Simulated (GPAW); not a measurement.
The Se K edge of atom 1 in CuSe (P4/nmm), with 4 Cu at 2.41 Å (4-fold, site symmetry 4mm), was computed in 2 ways: excited-electron core hole (neutral cell) and no core hole. Program and functional: GPAW, LDA, Gaussian full width 2.33 eV up to 4 eV, rising linearly to 3.5 eV at 25 eV; cells of 4 and 16 atoms (the run without a hole in the smaller).

Each run is counted from its own lowest empty level or Fermi level and scaled to a mean of 1 over its first 20 eV.

```
E (eV)  run 1  run 2
  -2.0   0.03   0.09
  -1.5   0.08   0.25
  -1.0   0.17   0.53
  -0.5   0.29   0.91
   0.0   0.39   1.23
   0.5   0.41   1.31
   1.0   0.36   1.12
   1.5   0.28   0.77
   2.0   0.28   0.45
   2.5   0.41   0.30
   3.0   0.69   0.35
   3.5   1.08   0.57
   4.0   1.46   0.90
   4.5   1.70   1.24
   5.0   1.75   1.52
   5.5   1.62   1.64
   6.0   1.40   1.61
   6.5   1.19   1.45
   7.0   1.02   1.25
   7.5   0.94   1.06
   8.0   0.95   0.95
   8.5   1.03   0.93
   9.0   1.15   0.99
   9.5   1.27   1.09
  10.0   1.34   1.18
  10.5   1.35   1.23
  11.0   1.30   1.24
  11.5   1.24   1.22
  12.0   1.16   1.19
  12.5   1.07   1.14
  13.0   0.98   1.08
  13.5   0.90   1.01
  14.0   0.83   0.94
  14.5   0.79   0.88
  15.0   0.77   0.83
  15.5   0.77   0.80
  16.0   0.80   0.78
  16.5   0.85   0.77
  17.0   0.92   0.77
  17.5   0.97   0.79
  18.0   1.02   0.82
  18.5   1.04   0.86
  19.0   1.05   0.92
  19.5   1.04   0.98
  20.0   1.02   1.02
  20.5   1.01   1.03
  21.0   0.99   1.02
  21.5   0.97   0.97
  22.0   0.93   0.90
  22.5   0.89   0.83
  23.0   0.84   0.77
  23.5   0.81   0.74
  24.0   0.80   0.74
  24.5   0.81   0.76
  25.0   0.84   0.79
  25.5   0.88   0.83
  26.0   0.91   0.85
  26.5   0.93   0.85
  27.0   0.94   0.84
  27.5   0.93   0.81
  28.0   0.92   0.79
  28.5   0.92   0.78
  29.0   0.94   0.78
  29.5   0.98   0.80
  30.0   1.03   0.84
  30.5   1.08   0.89
  31.0   1.12   0.95
  31.5   1.13   1.00
  32.0   1.11   1.04
```

Question: Which run is which?

Run 1: excited-electron core hole (neutral cell) (area from −2 to 6 eV 5.8, main maxima 0.4 eV (0.41), 4.8 eV (1.76), 10.2 eV (1.35) and 18.8 eV (1.05)). Run 2: no core hole (area from −2 to 6 eV 7.0, main maxima 0.4 eV (1.32), 5.6 eV (1.64), 10.8 eV (1.24) and 20.6 eV (1.03)). With each curve scaled to its own mean, the area from −2 to 6 eV with the hole is 5.8 against 7.0, and the centre of weight from −1 to 20 eV moves by +0.8 eV (first and strongest maxima below 20 eV: 0.4 eV (1.32), 5.6 eV (1.64) and 10.8 eV (1.24) without the hole, 0.4 eV (0.41), 4.8 eV (1.76), 10.2 eV (1.35) and 18.8 eV (1.05) with it): the near-edge weight falls against the higher-lying part.

What the underlying runs cost (GPAW, LDA, CuSe, cutoff 430 eV), all on 4 MPI ranks of Arm Neoverse N1, shared host:

| run | atoms | k-mesh | spectrum's k-mesh | empty bands | core hole | wall time |
| --- | --- | --- | --- | --- | --- | --- |
| SCF | 4 | 7×7×5 | – | – | – | 17 s |
| core-level spectrum | 4 | 9×9×6 | 6×6×4 | 49 | – | 64 s |
| core-level spectrum | 16 | 4×4×4 | 4×4×4 | 187 | XCH | 15 min |

[Banner, clock and machine lines of the logs are left out without a mark of their own.]

[Logs are printed without paths, hosts, clocks, repeated set-up lines and the standing remarks that a program may print on its own settings, such as how far it seeks lower states.]

[Hosts, paths, dates, database ids (printed as entryN), source tags and the programs' standing remarks are cut or masked in the printed files.]

[Lists of maxima count a maximum above −3 eV only where it reaches 4 % of the highest in the window and stands out from its surroundings by 2 % of it (1.5 % where it reaches 55 %); shoulders and weaker maxima are passed over, and of the rest the first, up to two pre-edge ones and the few strongest are named.]
